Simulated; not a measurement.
## The interstitial F_i (void) in ZnO (P6_3mc) at charge 0

Aim: the structure, spin and electronic states of F_i (void) in ZnO (P6_3mc) with charge 0. The model is a cell of 72 host atoms with 1 F put in.

Program: an electronic-structure code. Level of theory: plane-wave PAW DFT, r2SCAN; relaxation and single points of a defect supercell. Results are calculated unless marked as measured.

## (1) The structure

The cell holds 73 atoms: 36 Zn, 36 O and 1 F. Cell: a = 9.705 Å, b = 9.705 Å, c = 10.424 Å, α = 90.0°, β = 90.0°, γ = 120.0°. It derives from ZnO (space group P6_3mc). Nearest the centre at fractional (0.667, 0.667, 0.095): F73 at 0.00 Å, O68 at 2.11 Å, O60 at 2.11 Å, Zn66 at 2.11 Å, O36 at 2.11 Å, Zn58 at 2.11 Å, Zn34 at 2.11 Å, Zn65 at 2.47 Å.

Structure file:

```xyz
73
Lattice="9.7047 0.0000 0.0000 -4.8523 8.4045 0.0000 0.0000 0.0000 10.4244" Properties=species:S:1:pos:R:3 pbc="T T T"
Zn    1.6174    0.9338    2.6083
Zn    0.0000    1.8677    0.0022
O     1.6174    0.9338    4.5862
O     0.0000    1.8677    1.9801
Zn    1.6174    0.9338    7.8205
Zn    0.0000    1.8677    5.2144
O     1.6174    0.9338    9.7984
O     0.0000    1.8677    7.1923
Zn    0.0000    3.7353    2.6083
Zn   -1.6174    4.6692    0.0022
O     0.0000    3.7353    4.5862
O    -1.6174    4.6692    1.9801
Zn    0.0000    3.7353    7.8205
Zn   -1.6174    4.6692    5.2144
O     0.0000    3.7353    9.7984
O    -1.6174    4.6692    7.1923
Zn   -1.6174    6.5368    2.6083
Zn   -3.2349    7.4707    0.0022
O    -1.6174    6.5368    4.5862
O    -3.2349    7.4707    1.9801
Zn   -1.6174    6.5368    7.8205
Zn   -3.2349    7.4707    5.2144
O    -1.6174    6.5368    9.7984
O    -3.2349    7.4707    7.1923
Zn    4.8523    0.9338    2.6083
Zn    3.2349    1.8677    0.0022
O     4.8523    0.9338    4.5862
O     3.2349    1.8677    1.9801
Zn    4.8523    0.9338    7.8205
Zn    3.2349    1.8677    5.2144
O     4.8523    0.9338    9.7984
O     3.2349    1.8677    7.1923
Zn    3.2349    3.7353    2.6083
Zn    1.6174    4.6692    0.0022
O     3.2349    3.7353    4.5862
O     1.6174    4.6692    1.9801
Zn    3.2349    3.7353    7.8205
Zn    1.6174    4.6692    5.2144
O     3.2349    3.7353    9.7984
O     1.6174    4.6692    7.1923
Zn    1.6174    6.5368    2.6083
Zn    0.0000    7.4707    0.0022
O     1.6174    6.5368    4.5862
O     0.0000    7.4707    1.9801
Zn    1.6174    6.5368    7.8205
Zn    0.0000    7.4707    5.2144
O     1.6174    6.5368    9.7984
O     0.0000    7.4707    7.1923
Zn    8.0872    0.9338    2.6083
Zn    6.4698    1.8677    0.0022
O     8.0872    0.9338    4.5862
O     6.4698    1.8677    1.9801
Zn    8.0872    0.9338    7.8205
Zn    6.4698    1.8677    5.2144
O     8.0872    0.9338    9.7984
O     6.4698    1.8677    7.1923
Zn    6.4698    3.7353    2.6083
Zn    4.8523    4.6692    0.0022
O     6.4698    3.7353    4.5862
O     4.8523    4.6692    1.9801
Zn    6.4698    3.7353    7.8205
Zn    4.8523    4.6692    5.2144
O     6.4698    3.7353    9.7984
O     4.8523    4.6692    7.1923
Zn    4.8523    6.5368    2.6083
Zn    3.2349    7.4707    0.0022
O     4.8523    6.5368    4.5862
O     3.2349    7.4707    1.9801
Zn    4.8523    6.5368    7.8205
Zn    3.2349    7.4707    5.2144
O     4.8523    6.5368    9.7984
O     3.2349    7.4707    7.1923
F     3.2349    5.6030    0.9911
```

Screening for the image-charge correction: ε∞ = (5.30, 5.30, 5.34), ε0 = (10.07, 10.07, 10.93), from a response run on this crystal (DFPT, PBEsol) at that run's own cell.

The cell's shortest repeat is 9.7 Å.

Spin is on, and the cell's moment is fixed at 1 μB.

## (2) Relaxation, r2SCAN

Each atom starts 0.05 Å or so off its site in a random direction: a symmetric start keeps its symmetry, and would miss off-centre moves and Jahn–Teller distortions. Forces are taken at one point at (¼, ¼, ¼). The electron count is odd, so at least one spin is unpaired; this run locks the moment at 1 μB.

Contents of q0_M1.relax/input.yaml:

```yaml
crystal:
  lattice:
    - [3.23489549, 0.0, 0.0]
    - [-1.61744775, 2.80150168, 0.0]
    - [0.0, 0.0, 5.2122085]
  atoms:
    - { symbol: Zn, position: [0.66666667, 0.33333333, 0.50041752] }
    - { symbol: Zn, position: [0.33333333, 0.66666667, 0.00041752] }
    - { symbol: O, position: [0.66666667, 0.33333333, 0.87989248] }
    - { symbol: O, position: [0.33333333, 0.66666667, 0.37989248] }
  supercell: [3, 3, 2]
  defects:
    - { interstitial: { symbol: F, position: [0.666667, 0.666667, 0.095078] } }
basis:
  ecutwfc: 500
  xc_grid: 2
hamiltonian:
  xc: r2scan
  pseudopotentials: { kind: paw, paw: { folder: soft_1 } }
kpoints:
  mp_grid: { grid: [1, 1, 1], shift: [0.25, 0.25, 0.25] }
magnetization:
  spin_polarized: true
  initial_magnetization: 1
  spin_locking: { lock_magnetization: hard }
scf:
  occupations: { method: fixed }
  max_iter: 60
output:
  forces: true
  charged_corrections: { epsilon: [5.3, 5.3, 5.34], static_epsilon: [10.07, 10.07, 10.93] }
relax:
  f_tol: 0.02
  max_steps: 80
  random_displacement: { amplitude: 0.05, seed: 869 }
checkpoint:
  write: "../q0_M1.relax.run"
  compress: false
  write_wavefunctions: true
  write_every: 100000
```

Launch:

```bash
$ dft run input.yaml --threads 4 --pin off --max-ram 15073MiB --backend cpu --events-out ev --progress --plain --runs-dir out
```

Numbers of over 12 decimals in the logs are rounded to 6 here.

The program printed:

```text
[... repeated set-up lines and file paths are left out, and long positions are rounded to six places ...]
Warning: This run holds its total moment fixed (magnetization.spin_locking.lock_magnetization: hard) and mixes its density by anderson or broyden (scf.mixing.algorithm, typed or taken by auto). [...]
Engine: dft, aarch64-unknown-linux-gnu
Pseudopotentials: kind: paw
Pseudopotential: Zn, paw, valence charge 12, recommended cutoff 500 eV (meta_gga), soft_1/Zn.paw
Pseudopotential: O, paw, valence charge 6, recommended cutoff 500 eV (meta_gga), soft_1/O.paw
Pseudopotential: F, paw, valence charge 7, recommended cutoff 500 eV (meta_gga), soft_1/F.paw
Functional definition: r2SCAN
  parameter k0 = 0.174
  parameter k1 = 0.065
  parameter a1 = 4.9479
  exchange = r2scan_x(k0 = k0, k1 = k1, a1 = a1)
  correlation = r2scan_c
Crystal: 73 atoms, lattice volume = 850.248 Å³
Basis set: ecut = 500 eV, 21561 PW (Γ), exchange–correlation on 144×144×160 points (8 copies of the dense FFT grid, shifted against one another)
Bands: 401, of which v1, the nominal top of the filled ones, is band 328 counted from 1 (327 counted from 0)
Symmetry: 1 space group operations
k-points: 1
Non-local potential: Zn, projectors of the file, l = 0: 2, l = 1: 2, l = 2: 3, l = 3: 1
Non-local potential: O, projectors of the file, l = 0: 2, l = 1: 2, l = 2: 1
Non-local potential: F, projectors of the file, l = 0: 2, l = 1: 2, l = 2: 1
PAW form: soft (Blöchl's): semilocal exchange-correlation on the pseudo side does not see the compensation charge
PAW frozen core: Zn, regenerated for the run's functional (the file was generated under x = pbe(κ = 0.804, μ = 0.219515), c = pbe(β = 0.066725))
PAW frozen core: O, regenerated for the run's functional (the file was generated under x = pbe(κ = 0.804, μ = 0.219515), c = pbe(β = 0.066725))
PAW frozen core: F, regenerated for the run's functional (the file was generated under x = pbe(κ = 0.804, μ = 0.219515), c = pbe(β = 0.066725))
PAW one-centre angular grid: Zn, 590 points (default); XC on 160 Gauss nodes
PAW one-centre angular grid: O, 302 points (default); XC on 160 Gauss nodes
PAW one-centre angular grid: F, 302 points (default); XC on 160 Gauss nodes
Initial density: superposition of atomic densities (chi_scale 0.1, normalization cell, long waves kept (reshape's long-wave potential 0.74 eV rms))
Starting moments: Σ|m| = 1 μB on 73 of 73 sites
Initial wavefunctions: pseudopotential atomic-orbital guess
Functional: x = r2scan, c = r2scan; τ floored in thin density (d = 2e-4 eV/Å³)
SCF iter   1: F=—  HF=-141064.707543 eV  |F-HF|=—  |Δ(HF+E_count)|=         —  Δρ=9.68e-2 (↑9.53e-2 ↓9.68e-2)  dr2=4.08e2  dr2_τ=2.05e0  dr2_m=1.81e-2  M=1.000 μB ∫|m|=1.010 μB  β_m=1.20  ethr=3.10e-3  ⟨swp⟩=5.0  Hψ=2934  notcnv=0  defer=142
preconditioner: auto → Resta (q_TF=auto, 2.612 Å⁻¹)  ε∞=5.7  [insulator: Δε(μ)=0.179 eV  Ē_g=14.994 eV  n_scr=242 (ndim 8)  ℏωp=32.6 eV  f_vac=0.000  ε∞_Penn≈5.7]
spin=Collinear: Resta preconditioning applied to the charge; magnetization (m = ρ↑ − ρ↓) channel mixes plain (no charge-response kernel on spin).
SCF iter   2: F=—  HF=-141028.717829 eV  |F-HF|=—  |Δ(HF+E_count)|=    3.60e1  Δρ=4.43e-2 (↑4.43e-2 ↓4.31e-2)  dr2=3.72e1  dr2_τ=1.37e0  dr2_m=5.56e-2  M=1.000 μB ∫|m|=1.063 μB  β_m=1.20  ethr=3.10e-3  ⟨swp⟩=4.0  Hψ=2790  notcnv=0  defer=142  κ⁻¹=1.0e0(r=1)
SCF iter   3: F=—  HF=-141024.176849 eV  |F-HF|=—  |Δ(HF+E_count)|=    4.54e0  Δρ=2.67e-2 (↑2.67e-2 ↓2.64e-2)  dr2=1.56e1  dr2_τ=1.10e-1  dr2_m=7.44e-3  M=1.000 μB ∫|m|=1.157 μB  β_m=1.20  ethr=3.10e-3  ⟨swp⟩=2.0  Hψ=1536  notcnv=0  defer=142  κ⁻¹=1.1e-2(r=2)
SCF iter   4: F=—  HF=-141022.272962 eV  |F-HF|=—  |Δ(HF+E_count)|=    1.90e0  Δρ=1.72e-2 (↑8.36e-3 ↓1.72e-2)  dr2=4.45e0  dr2_τ=5.69e-2  dr2_m=3.34e-1  M=1.000 μB ∫|m|=1.256 μB  β_m=1.20  ethr=2.38e-3  ⟨swp⟩=4.5  Hψ=1552  notcnv=0  defer=139  κ⁻¹=2.2e-3(r=3)
SCF iter   5: F=—  HF=-141021.911792 eV  |F-HF|=—  |Δ(HF+E_count)|=   3.61e-1  Δρ=8.56e-3 (↑8.05e-3 ↓8.56e-3)  dr2=1.99e0  dr2_τ=2.49e-2  dr2_m=3.04e-2  M=1.000 μB ∫|m|=1.221 μB  β_m=1.20  ethr=6.79e-4  ⟨swp⟩=2.0  Hψ=1327  notcnv=0  defer=143  κ⁻¹=1.3e-3(r=4)
SCF iter   6: F=—  HF=-141021.935009 eV  |F-HF|=—  |Δ(HF+E_count)|=   2.32e-2  Δρ=4.92e-3 (↑4.92e-3 ↓4.01e-3)  dr2=4.75e-1  dr2_τ=7.60e-3  dr2_m=2.22e-2  M=1.000 μB ∫|m|=1.181 μB  β_m=1.20  ethr=3.04e-4  ⟨swp⟩=2.5  Hψ=1536  notcnv=0  defer=143  κ⁻¹=5.4e-4(r=5)
SCF iter   7: F=—  HF=-141022.173899 eV  |F-HF|=—  |Δ(HF+E_count)|=   2.39e-1  Δρ=7.59e-3 (↑2.86e-3 ↓7.59e-3)  dr2=5.10e-1  dr2_τ=8.68e-3  dr2_m=9.69e-2  M=1.000 μB ∫|m|=1.184 μB  β_m=1.20  ethr=7.25e-5  ⟨swp⟩=2.5  Hψ=1328  notcnv=0  defer=143  κ⁻¹=2.1e-4(r=6)
SCF iter   8: F=—  HF=-141022.182551 eV  |F-HF|=—  |Δ(HF+E_count)|=   8.65e-3  Δρ=5.40e-3 (↑2.65e-3 ↓5.40e-3)  dr2=3.15e-1  dr2_τ=3.95e-3  dr2_m=3.67e-2  M=1.000 μB ∫|m|=1.179 μB  β_m=1.20  ethr=7.25e-5  ⟨swp⟩=2.0  Hψ=1534  notcnv=0  defer=140  κ⁻¹=2.6e-5(r=7)
SCF iter   9: F=—  HF=-141022.245622 eV  |F-HF|=—  |Δ(HF+E_count)|=   6.31e-2  Δρ=2.44e-3 (↑1.92e-3 ↓2.44e-3)  dr2=8.33e-2  dr2_τ=1.40e-3  dr2_m=6.86e-3  M=1.000 μB ∫|m|=1.180 μB  β_m=1.20  ethr=4.80e-5  ⟨swp⟩=2.0  Hψ=1327  notcnv=0  defer=143  κ⁻¹=9.8e-6(r=8)
SCF iter  10: F=—  HF=-141022.254571 eV  |F-HF|=—  |Δ(HF+E_count)|=   8.95e-3  Δρ=1.72e-3 (↑1.39e-3 ↓1.72e-3)  dr2=3.28e-2  dr2_τ=7.55e-4  dr2_m=7.64e-3  M=1.000 μB ∫|m|=1.184 μB  β_m=1.20  ethr=1.27e-5  ⟨swp⟩=2.0  Hψ=1327  notcnv=0  defer=143  κ⁻¹=1.9e-4(r=8)
SCF iter  11: F=—  HF=-141022.257697 eV  |F-HF|=—  |Δ(HF+E_count)|=   3.13e-3  Δρ=1.11e-3 (↑5.71e-4 ↓1.11e-3)  dr2=1.35e-2  dr2_τ=2.31e-4  dr2_m=1.78e-3  M=1.000 μB ∫|m|=1.183 μB  β_m=1.20  ethr=5.01e-6  ⟨swp⟩=2.5  Hψ=1432  notcnv=0  defer=143  κ⁻¹=1.5e-4(r=8)
SCF iter  12: F=—  HF=-141022.256442 eV  |F-HF|=—  |Δ(HF+E_count)|=   1.26e-3  Δρ=5.87e-4 (↑4.47e-4 ↓5.87e-4)  dr2=4.34e-3  dr2_τ=5.52e-5  dr2_m=2.39e-4  M=1.000 μB ∫|m|=1.182 μB  β_m=1.20  ethr=2.06e-6  ⟨swp⟩=2.0  Hψ=1327  notcnv=0  defer=143  κ⁻¹=7.1e-4(r=8)
SCF iter  13: F=—  HF=-141022.258015 eV  |F-HF|=—  |Δ(HF+E_count)|=   1.57e-3  Δρ=4.55e-4 (↑3.06e-4 ↓4.55e-4)  dr2=1.80e-3  dr2_τ=3.90e-5  dr2_m=2.91e-4  M=1.000 μB ∫|m|=1.182 μB  β_m=1.20  ethr=6.63e-7  ⟨swp⟩=2.0  Hψ=1324  notcnv=0  defer=136  κ⁻¹=2.7e-4(r=8)
SCF iter  14: F=—  HF=-141022.258529 eV  |F-HF|=—  |Δ(HF+E_count)|=   5.14e-4  Δρ=3.83e-4 (↑2.29e-4 ↓3.83e-4)  dr2=1.36e-3  dr2_τ=1.97e-5  dr2_m=1.54e-4  M=1.000 μB ∫|m|=1.182 μB  β_m=1.20  ethr=2.74e-7  ⟨swp⟩=2.0  Hψ=1324  notcnv=0  defer=135  κ⁻¹=1.8e-4(r=8)
[...]
SCF iter   2: F=—  HF=-141024.751186 eV  |F-HF|=—  |Δ(HF+E_count)|=   1.85e-3  Δρ=2.03e-4 (↑2.03e-4 ↓1.98e-4)  dr2=7.43e-4  dr2_τ=7.69e-6  dr2_m=4.84e-6  M=1.000 μB ∫|m|=1.237 μB  β_m=1.20  ethr=2.77e-7  ⟨swp⟩=2.0  Hψ=1535  notcnv=0  defer=143  κ⁻¹=1.0e0(r=1)
SCF iter   3: F=—  HF=-141024.751117 eV  |F-HF|=—  |Δ(HF+E_count)|=   6.83e-5  Δρ=1.26e-4 (↑1.22e-4 ↓1.26e-4)  dr2=2.62e-4  dr2_τ=3.19e-6  dr2_m=1.68e-6  M=1.000 μB ∫|m|=1.237 μB  β_m=1.20  ethr=1.13e-7  ⟨swp⟩=2.0  Hψ=748  notcnv=0  defer=134  κ⁻¹=5.5e-2(r=2)
SCF iter   4: F=—  HF=-141024.751109 eV  |F-HF|=—  |Δ(HF+E_count)|=   7.95e-6  Δρ=5.52e-5 (↑5.52e-5 ↓5.30e-5)  dr2=5.57e-5  dr2_τ=7.87e-7  dr2_m=9.98e-7  M=1.000 μB ∫|m|=1.237 μB  β_m=1.20  ethr=3.99e-8  ⟨swp⟩=2.0  Hψ=1320  notcnv=0  defer=134  κ⁻¹=1.4e-2(r=3)
SCF iter   5: F=—  HF=-141024.751813 eV  |F-HF|=—  |Δ(HF+E_count)|=   7.04e-4  Δρ=1.86e-5 (↑1.70e-5 ↓1.86e-5)  dr2=9.27e-6  dr2_τ=1.33e-7  dr2_m=1.77e-7  M=1.000 μB ∫|m|=1.237 μB  β_m=1.20  ethr=8.51e-9  ⟨swp⟩=2.0  Hψ=1320  notcnv=0  defer=134  κ⁻¹=1.3e-3(r=4)
SCF iter   6: F=—  HF=-141024.751814 eV  |F-HF|=—  |Δ(HF+E_count)|=   1.37e-6  Δρ=1.34e-5 (↑1.10e-5 ↓1.34e-5)  dr2=4.61e-6  dr2_τ=4.86e-8  dr2_m=7.74e-8  M=1.000 μB ∫|m|=1.237 μB  β_m=1.20  ethr=1.42e-9  ⟨swp⟩=2.0  Hψ=1259  notcnv=0  defer=134  κ⁻¹=2.8e-4(r=5)
SCF iter   7: F=—  HF=-141024.751815 eV  |F-HF|=—  |Δ(HF+E_count)|=   2.26e-7  Δρ=5.63e-6 (↑5.63e-6 ↓5.39e-6)  dr2=1.28e-6  dr2_τ=9.95e-9  dr2_m=2.07e-8  M=1.000 μB ∫|m|=1.237 μB  β_m=1.20  ethr=7.04e-10  ⟨swp⟩=2.0  Hψ=1320  notcnv=0  defer=134  κ⁻¹=1.6e-4(r=6)
SCF iter   8: F=—  HF=-141024.751815 eV  |F-HF|=—  |Δ(HF+E_count)|=   6.86e-8  Δρ=3.07e-6 (↑2.98e-6 ↓3.07e-6)  dr2=1.84e-7  dr2_τ=2.65e-9  dr2_m=3.72e-9  M=1.000 μB ∫|m|=1.237 μB  β_m=1.20  ethr=1.95e-10  ⟨swp⟩=2.0  Hψ=1323  notcnv=0  defer=134  κ⁻¹=3.2e-5(r=7)
SCF iter   9: F=—  HF=-141024.751815 eV  |F-HF|=—  |Δ(HF+E_count)|=   4.38e-8  Δρ=2.25e-6 (↑2.02e-6 ↓2.25e-6)  dr2=7.50e-8  dr2_τ=1.15e-9  dr2_m=7.14e-10  M=1.000 μB ∫|m|=1.237 μB  β_m=1.20  ethr=1.53e-11  ⟨swp⟩=3.0  Hψ=2120  notcnv=0  κ⁻¹=3.9e-6(r=8)
SCF iter  10: F=-141024.751815 eV  HF=-141024.751815 eV  |F-HF|=2.10e-9  |Δ(HF+E_count)|=   4.19e-8  Δρ=8.84e-7 (↑8.84e-7 ↓8.77e-7)  dr2=1.71e-8  dr2_τ=2.01e-10  dr2_m=1.34e-10  M=1.000 μB ∫|m|=1.237 μB  ethr=1.14e-11  ⟨swp⟩=3.0  Hψ=2120  notcnv=0
SCF 6 converged in 10 iterations: F = -141024.751815 eV  dr2 = 1.71e-8
relax step   6: F+E_penalty+E_count = -141024.75181469 eV  Δ(F+E_penalty+E_count) = -3.322e-4 eV  max|allowed force component| = 1.172e-2 eV/Å  Δτ_max = 0.0094 Å  (10 SCF iters, accepted)
NSCF: frozen V_eff on 1 k-points
the band table was solved once a step of the walk had ended and its energy, with any forces and stress, was formed, with the checks that follow a solve (3083 applications of the Hamiltonian). They found nothing against the state; [...]
iter 1 solved again at ethr=2.63e-12 eV; its pass at ethr=3.10e-3 eV (dr2=1.72e-8 eV) is discarded
SCF iter   1: F=—  HF=-141024.751815 eV  |F-HF|=—  |Δ(HF+E_count)|=         —  Δρ=8.83e-7 (↑8.83e-7 ↓8.76e-7)  dr2=1.71e-8  dr2_τ=2.02e-10  dr2_m=1.34e-10  M=1.000 μB ∫|m|=1.237 μB  β_m=1.20  ethr=2.63e-12  ⟨swp⟩=2.0  Hψ=2790  notcnv=0
SCF iter   2: F=-141024.751815 eV  HF=-141024.751815 eV  |F-HF|=6.40e-10  |Δ(HF+E_count)|=   3.14e-9  Δρ=6.62e-7 (↑6.38e-7 ↓6.62e-7)  dr2=1.08e-8  dr2_τ=8.57e-11  dr2_m=1.43e-11  M=1.000 μB ∫|m|=1.237 μB  ethr=2.61e-12  ⟨swp⟩=2.0  Hψ=1465  notcnv=0
SCF 7 converged in 2 iterations: F = -141024.751815 eV  dr2 = 1.08e-8
NSCF: frozen V_eff on 1 k-points
the band table was solved once a step of the walk had ended and its energy, with any forces and stress, was formed, with the checks that follow a solve (2263 applications of the Hamiltonian). They found nothing against the state; [...]
SCF converged after 2 iterations
Stability not checked: this state was not tested for a lower state beside it, because the mixer in use, unlike msr1, does not test its closes by its own steps (another_mixer; see scf.mixing.algorithm and scf.lower_state_search)
Magnetization: 1.0000 μB (328.0000 up, 327.0000 down)
Absolute magnetization: 1.2413 μB (∫|ρ↑−ρ↓|, with the PAW one-centre terms)
Spin contamination: 0.0009 ħ² per cell (⟨S²⟩ above its minimum at these occupations)
Per-site moments (μB) at R_I (Å): [(0.00644639, 0.809371), (0.00638018, 0.812619), (0.011104, 0.811779), [... 70 left out ...]
Free energy (F): -141024.751815 eV
Harris-Foulkes:  -141024.751815 eV  (|F-HF|=6.40e-10)
Internal energy: -141024.751815 eV  (E = F + TS)
E sigma→0 (E₀):  -141024.751815 eV
Fermi energy:    6.743812 (↑ 6.743812, ↓ 6.730743) eV
--- Per-component energies (eV) ---
  E_band       = 878.137070
  E_kinetic    = 11541.613220
  E_local      = -80406.900130  (includes V_loc(G=0)·N_el)
  E_nonlocal   = 31896.373159
  E_hartree    = 30324.484929
  E_xc         = -5123.224287
  E_vxc        = -5600.148815  (∫ρ·V_xc dr)
  E_paw        = -75208.100709  (= ΣΔE_a)
  E_vpaw       = -17532.679448  (= ΣTr[D̂ρ^β])
  E_aug_tail   = 0.012063  (compensation charges beyond the density's cutoff)
  E_vtau       = 330.897651  (kinetic-family band-sum trace: ∫τ·v_τ [+ j·A + Jᵃ·Aᵃ] dr)
  E_ewald      = -54041.254579
  E_core_change = -7.755479  (= ΣΔE_core)
  E_smearing   = -0.000000  (= −TS)
  E_closure    = 0.000000  (closes the sum)
  Σ components = -141024.751815   (vs F -141024.751815, Δ=0.00e0)
--- Forces (eV/Å), atoms counted from 1 ---
  atom   1  Zn    -0.00197032     0.00230651    -0.00078896
  atom   2  Zn     0.00444871    -0.00214358     0.00552419
  [... 30 atoms left out ...]
  atom  33  Zn    -0.00395587    -0.00453173    -0.00143142
  atom  34  Zn    -0.00332777    -0.01104786     0.00208087
  [... 1 atom left out ...]
  atom  36  O     -0.00511926     0.00856268     0.00226697
  [... 4 atoms left out ...]
  atom  41  Zn     0.00542862    -0.00217768     0.00082860
  [... 16 atoms left out ...]
  atom  58  Zn    -0.01047390     0.00367659    -0.00273811
  [... 1 atom left out ...]
  atom  60  O     -0.00104375    -0.00234053     0.00340760
  [... 4 atoms left out ...]
  atom  65  Zn    -0.00016539     0.00761533    -0.00022636
  atom  66  Zn     0.00845735     0.01173068     0.00234607
  [... 1 atom left out ...]
  atom  68  O     -0.00367575    -0.00122251     0.00081264
  [... 4 atoms left out ...]
  atom  73  F      0.01066798    -0.00900273     0.00838734
  max |Σ_I F_I| component: 5.30e-3 eV/Å
--- Band table (eV) ---
  k-point 0 ↑: bands = ["-16.9034", "-12.0799", "-11.9818", "-11.9156", [... 393 left out ...] "17.8756", "17.9370", "18.0177", "18.1929"]
  k-point 0 ↓: bands = ["-16.8823", "-12.0455", "-11.9434", "-11.8805", [... 393 left out ...] "17.8772", "17.9423", "18.0214", "18.1984"]
--- Relaxed structure (6 steps of the walk, 6 accepted, 0 SCFs on fresh bases) ---
  F+E_penalty+E_count = -141024.75181469 eV   max|allowed force component| = 1.172e-2 eV/Å
  atoms:
    - { symbol: Zn, position: [0.221955, 0.111498, 0.248482] }
    - { symbol: Zn, position: [0.111289, 0.222325, 0.000428] }
    [... 30 atoms left out ...]
    - { symbol: Zn, position: [0.558175, 0.449522, 0.246045] }
    - { symbol: Zn, position: [0.447142, 0.556592, 0.001190] }
    [... 1 atom left out ...]
    - { symbol: O, position: [0.427870, 0.547089, 0.200916] }
    [... 4 atoms left out ...]
    - { symbol: Zn, position: [0.558544, 0.774682, 0.245776] }
    [... 16 atoms left out ...]
    - { symbol: Zn, position: [0.775938, 0.556519, -0.000397] }
    [... 1 atom left out ...]
    - { symbol: O, position: [0.785973, 0.547697, 0.199870] }
    [... 4 atoms left out ...]
    - { symbol: Zn, position: [0.884041, 0.775184, 0.245962] }
    - { symbol: Zn, position: [0.776791, 0.886228, 0.000877] }
    [... 1 atom left out ...]
    - { symbol: O, position: [0.786121, 0.905139, 0.200546] }
    [... 4 atoms left out ...]
    - { symbol: F, position: [0.666162, 0.666109, 0.078466] }
```

Wall time 10 min (4 threads of Arm Neoverse V2, shared host); peak memory 5.1 GiB; 39 min of CPU time.

Step by step:

```
step  energy less that of the first step (eV)  largest force component (eV/Å)
   1                                   0.0000                          2.8116
   2                                  -1.6586                          1.5854
   3                                  -2.4074                          0.4973
   4                                  -2.4875                          0.1027
   5                                  -2.4918                          0.0306
   6                                  -2.4921                          0.0117
```

The atoms that moved most (Å, from the sites as typed, ahead of the random displacement, the mean shift of all atoms taken out):

```csv
atom,dx,dy,dz,length
O36,-0.120,-0.070,0.119,0.183
O68,0.002,0.138,0.115,0.179
O60,0.117,-0.065,0.108,0.172
F73,-0.003,-0.004,-0.169,0.169
O39,0.000,-0.096,-0.098,0.137
O71,0.081,0.046,-0.095,0.133
O47,-0.079,0.047,-0.093,0.131
Zn9,-0.067,-0.038,0.073,0.106
```

The largest force component ends at 0.0117 eV/Å, within the tolerance of 0.02 eV/Å. The energy fell by 2.49 eV, counted from the randomly displaced start.

Neighbours of F73 at the end:

```csv
atom,distance (Å)
Zn34,2.009
Zn58,2.019
Zn66,2.019
O60,2.369
O36,2.375
O68,2.378
O47,2.493
O39,2.497
O71,2.498
Zn41,2.519
Zn33,2.523
Zn65,2.530
```

(Part 1 of 2 ends here.)

[Logs are printed without paths, hosts, clocks, repeated set-up lines and the standing remarks that a program may print on its own settings, such as how far it seeks lower states.]

[Hosts, paths, dates, database ids (printed as entryN), source tags and the programs' standing remarks are cut or masked in the printed files.]

[A defect's name tells the site on which it was built; relaxed atoms can leave that site.]

[For some hosts the program warned that the k-mesh of the response run may be too coarse for force constants and the static dielectric constant; such warnings are not shown here.]
